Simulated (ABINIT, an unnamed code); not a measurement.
# KI (Pm-3m): Bethe-Salpeter spectra with ABINIT, part 3 of 3

Aim: the absorption spectrum of KI (Pm-3m) with electron-hole interaction, and what each part of the kernel does.

ABINIT 10.8.3.22 (patched build) and the unnamed code; LDA and many-body steps on it, plane waves. Known limits of the many-body steps: not at the basis limit; no spin-orbit coupling; coarse k mesh; bindings not settled in the k mesh.

So far. Step 13 (Empty states on the mesh, 4×4×4 mesh, 22 bands): On this mesh the gap is 3.290 eV.

## 14. Denser, shifted k mesh (4×4×4)

This step: Bethe-Salpeter equation on LDA with a scissors shift, plane waves, norm-conserving pseudopotentials.

Input file run.abi:

```
acell 3*1.0 Angstrom
rprim 
  4.291196660000 0.000000000000 0.000000000000
  0.000000000000 4.291196660000 0.000000000000
  0.000000000000 0.000000000000 4.291196660000
ntypat 2
znucl 19 53
natom 2
typat 1 2
xred 
  0.000000000000 0.000000000000 0.000000000000
  0.500000000000 0.500000000000 0.500000000000
pp_dirpath "pseudos"
pseudos "K.upf, I.upf"
ecut 32
ngkpt 4 4 4
nshiftk 1
shiftk 0.11 0.21 0.31
kptopt 3
chksymbreak 0
istwfk *1
occopt 1
irdwfk 1
optdriver 99
bs_calctype 1
mbpt_sciss 1.868 eV
bs_loband 6
nband 14
bs_exchange_term 1
bs_coulomb_term 21
bs_coupling 0
bs_algorithm 2
bs_freq_mesh 0 11 0.1 eV
zcut 0.15 eV
ecuteps 3
ecutwfn 16
inclvkb 2
mdf_epsinf 3.35
irdden 1
bs_haydock_niter 300
bs_haydock_tol -0.02 0
indata_prefix "in"
outdata_prefix "out"
tmpdata_prefix "tmp"
```

The run is started by

```
$ abinit run.abi > log
```

Numbers of over 12 decimals in the logs are rounded to 6 here.

Output:

```text
.Version 10.8.3.22 of ABINIT. v10.8.2 released Aug 2026.

 Symmetries : space group Pm -3 m (#221); Bravais cP (primitive cubic)
[... echo of the input left out ...]
== DATASET  1 ==================================================================
-   mpi_nproc: 1, omp_nthreads: -1 (-1 if OMP is not activated)

--- !DatasetInfo
iteration_state: {dtset: 1, }
dimensions: {natom: 2, nkpt: 64, mband: 14, nsppol: 1, nspinor: 1, nspden: 1, mpw: 1644, }
cutoff_energies: {ecut:  16.0, pawecutdg:  -1.0, }
[...]
0.1000   3.3276   0.0020   2.7795   0.0009   3.0424   0.0014
   0.2000   3.3296   0.0041   2.7804   0.0017   3.0438   0.0028
[...]
0.8000   3.3711   0.0170   2.7977   0.0070   3.0720   0.0115
   0.9000   3.3832   0.0194   2.8027   0.0079   3.0802   0.0131

== END DATASET(S) ==============================================================
================================================================================

 -outvars: echo values of variables after computation  --------
           etotal      0.0000000000E+00
            nband          14
             nkpt          64
          spgroup         221
 [... the other variables as echoed above ...]

 Calculation completed.
```

Numbers from this step:

- direct gap of the transition levels: 5.495 eV
- transitions in the window: 1152
- Coulomb term of one mesh cell: 0.7117 eV

## 15. Negative scissors

run.abi: that of step 14 with these lines changed.

```diff
@@ -15,6 +15,6 @@
 ecut 32
-ngkpt 4 4 4
+ngkpt 2 2 2
 nshiftk 1
-shiftk 0.11 0.21 0.31
-kptopt 3
+shiftk 0 0 0
+kptopt 1
 chksymbreak 0
@@ -25,18 +25,15 @@
 bs_calctype 1
-mbpt_sciss 1.868 eV
+mbpt_sciss -3.0 eV
 bs_loband 6
-nband 14
+nband 11
 bs_exchange_term 1
-bs_coulomb_term 21
+bs_coulomb_term 11
 bs_coupling 0
-bs_algorithm 2
-bs_freq_mesh 0 11 0.1 eV
+bs_algorithm 1
+bs_freq_mesh 0 3 0.05 eV
 zcut 0.15 eV
-ecuteps 3
+ecuteps 3.6
 ecutwfn 16
 inclvkb 2
-mdf_epsinf 3.35
-irdden 1
-bs_haydock_niter 300
-bs_haydock_tol -0.02 0
+irdscr 1
 indata_prefix "in"
```

The run is started by

```
$ abinit run.abi > log
```

Output:

```text
.Version 10.8.3.22 of ABINIT. v10.8.2 released Aug 2026.

 Symmetries : space group Pm -3 m (#221); Bravais cP (primitive cubic)
[... echo of the input left out ...]
== DATASET  1 ==================================================================
-   mpi_nproc: 1, omp_nthreads: -1 (-1 if OMP is not activated)

--- !DatasetInfo
iteration_state: {dtset: 1, }
dimensions: {natom: 2, nkpt: 4, mband: 11, nsppol: 1, nspinor: 1, nspden: 1, mpw: 1654, }
cutoff_energies: {ecut:  16.0, pawecutdg:  -1.0, }
electrons: {nelect:   1.60000000E+01, charge:   0.00000000E+00, occopt:   1.00000000E+00, tsmear:   1.00000000E-02, }

 Exciton: Calculation of dielectric properties by solving the Bethe-Salpeter equation
 in frequency domain and reciprocal space on a transitions basis set.
 Based on a program developed by L. Reining, V. Olevano, F. Sottile,
 S. Albrecht, and G. Onida. Incorporated in ABINIT by M. Giantomassi.

.Using double precision arithmetic ; gwpc =  8

[... cell and pseudopotentials left out ...]
--------------------------------------------------------------------------------

 ==== K-mesh for the wavefunctions ====
 Number of points in the irreducible wedge :     4
[... list of points left out ...]
 Together with 48 symmetry operations and time-reversal symmetry
 yields     8 points in the full Brillouin Zone.

 ==== Q-mesh for the screening function ====
 Number of points in the irreducible wedge :     4
[... list of points left out ...]
 Together with 48 symmetry operations and time-reversal symmetry
 yields     8 points in the full Brillouin Zone.

 vcoul_init : cutoff-mode = AUXILIARY_FUNCTION
 q-points for optical limit:   1
     1)      0.000010    0.000020    0.000030
 setmesh: FFT mesh size selected  =    24x   24x   24
[...]
q = (  0.000000  1.290617  0.000000) [r.l.u.]
 q = (  0.000000  0.000000  1.290617) [r.l.u.]
 Number of electrons calculated from density =   15.9976; Expected =   16.0000
 average of density, n =  0.030000
 r_s =    1.9965
 omega_plasma =   16.7077 [eV]

. Writing resonant excitonic Hamiltonian on file out_BSR; file size=   0.00 [Gb].
 Direct diagonalization of the resonant excitonic Hamiltonian, Matrix size= 72
. Using LAPACK sequential version.
 Excitonic eigenvalues in eV up to n=   32
  -0.62186  -0.62184  -0.62182  -0.23974  -0.22161  -0.22159   0.95838   0.95839
   0.95840   0.96175   0.96225   0.96243   1.39027   1.39043   1.39059   1.48260
   1.48345   1.48853   1.62979   1.62986   1.62989   1.79508   1.79519   1.79538
   1.89913   1.89922   1.89953   2.36230   2.36230   2.36232   2.41911   2.41912

 First excitonic eigenvalue=   -0.62 [eV]
 Last  excitonic eigenvalue=    5.77 [eV]

 GW  direct gap       0.00  0.00 [eV]
 EXC direct gap       0.22  0.00 [eV]
 EXC binding energy  -0.22  0.00 [eV]

 Excitonic eigenvalues up to the GW energy gap [eV]

 Macroscopic dielectric function:
 omega [eV] <KS_RPA_nlf>  <GW_RPA_nlf>  <BSE>
   0.0000   4.2726   0.0000  13.8613   0.0000   0.0065   0.0000
   0.0500   4.2730   0.0024  13.9137   0.8317  -0.0215  -0.2321
   0.1000   4.2742   0.0048  14.0558   1.7832  -0.1068  -0.4830
[...]
0.4000   4.2985   0.0197   5.1326   9.5327  -1.9159  -4.5436
   0.4500   4.3054   0.0223   3.2276   7.3637  -2.1048  -6.5723

 Writing KS-RPA macroscopic dielectric function without local fields to file: out_RPA_NLF_MDF
 Writing GW-RPA macroscopic dielectric function without local fields to file: out_GW_NLF_MDF
 Writing EXC Macroscopic dielectric function to file: out_EXC_MDF

== END DATASET(S) ==============================================================
================================================================================

 -outvars: echo values of variables after computation  --------
           etotal      0.0000000000E+00
            nband          11
             nkpt           4
          spgroup         221
 [... the other variables as echoed above ...]

 Calculation completed.
```

The run ended normally, though the input holds a fault or crude settings.

The fault put into this input: negative scissors.

## 16. The runs together

```csv
run,mesh,transitions,broadening (eV),direct gap (eV),lowest state (eV),binding (eV),mesh cell's term (eV),tallest peak (eV),height
excitons,2×2×2,96,0.15,5.220,4.243,0.977,1.051,4.20,18.1
triplet (no exchange term),2×2×2,72,0.15,5.220,4.125,1.096,1.051,-,-
beyond Tamm-Dancoff,2×2×2,72,0.15,5.220,4.240,0.980,1.051,4.25,18.1
RPA with local fields (no direct term),2×2×2,96,0.15,5.220,-,-,-,7.50,21.3
model screening,2×2×2,96,0.15,5.220,-,-,1.423,4.00,15.6
"denser, shifted k mesh (4×4×4)",4×4×4,1152,0.15,5.495,-,-,0.712,6.70,6.61
"denser, shifted k mesh (4×4×4)",4×4×4,1152,0.15,5.495,-,-,0.712,6.70,6.61
```

## 17. Summary of results

```json
{"excitons": "lowest state 4.243 eV (not settled in the k mesh)", "triplet (no exchange term)": "lowest state 4.125 eV (not settled in the k mesh)", "beyond Tamm-Dancoff": "lowest state 4.240 eV (not settled in the k mesh)", "RPA with local fields (no direct term)": "tallest peak 7.5 eV", "model screening": "tallest peak 4.0 eV", "denser, shifted k mesh (4×4×4)": "tallest peak 6.7 eV"}
```

In words: On the 2×2×2 mesh the lowest exciton lies at 4.243 eV, 0.977 eV below the direct gap; one cell of the mesh carries a screened Coulomb term of 1.05 eV, so this binding is not shown settled. Triplet (no exchange term), against «excitons (2×2×2)»: the lowest state moves by −0.119 eV (keys changed: nband, bs_exchange_term and bs_freq_mesh). Triplets are dark. Beyond Tamm-Dancoff, against «excitons (2×2×2)»: the lowest state stays within 0.01 eV (keys changed: nband, bs_coupling and bs_freq_mesh). RPA with local fields (no direct term), against «excitons (2×2×2)»: the tallest peak goes from 4.20 eV to 7.50 eV (keys changed: bs_coulomb_term, bs_algorithm, bs_haydock_niter and bs_haydock_tol). Model screening, against «excitons (2×2×2)»: the tallest peak goes from 4.20 eV to 4.00 eV (keys changed: bs_coulomb_term, bs_algorithm, irdscr, mdf_epsinf, irdden, bs_haydock_niter and bs_haydock_tol). Denser, shifted k mesh (4×4×4), against «model screening (2×2×2)»: the tallest peak goes from 4.00 eV to 6.70 eV (keys changed: ngkpt, shiftk, kptopt, nband, ecuteps and the band window). Denser, shifted k mesh (4×4×4), against «denser, shifted k mesh (4×4×4)»: the tallest peak stays. For «beyond Tamm-Dancoff» the program prints the energy to 0.01 eV alone, so further digits and smaller shifts mean nothing. A rigid shift treats all transitions alike. In the G0W0 table the openings from the upper filled bands to the empty bands at the same k run from +1.84 to +2.45 eV (median +2.10), where the shift is +1.87 eV, so peaks stand off by such differences. Lines within a few meV of each other can be one level split by numerical noise, or distinct levels. Screening is static and electronic alone, and only transitions inside the band window count. The 2×2×2 mesh is coarse for this cell, which bears on the long-range parts of exchange and screening. The many-body steps are scalar-relativistic: spin-orbit coupling is not in them.

[Paths, hosts, dates, memory and timing lines, banners, echoed tables and standing remarks are left out of the program output.]

[Logs are printed without paths, hosts, clocks, repeated set-up lines and the standing remarks that a program may print on its own settings, such as how far it seeks lower states.]

[Runs of the session that timed out or met a known fault of the program may be left out.]

[Hosts, paths, dates, database ids (printed as entryN), source tags and the programs' standing remarks are cut or masked in the printed files.]

[G0W0 gaps are taken among the corrected bands and points alone; a level outside them can change the order at an edge.]

[Where the unnamed code stands beside ABINIT at settings called matched, ABINIT's density can come from a denser mesh and the files from another edition; pairs whose starting gaps differed by over 0.03 eV were left out, so agreement reads better than it is.]
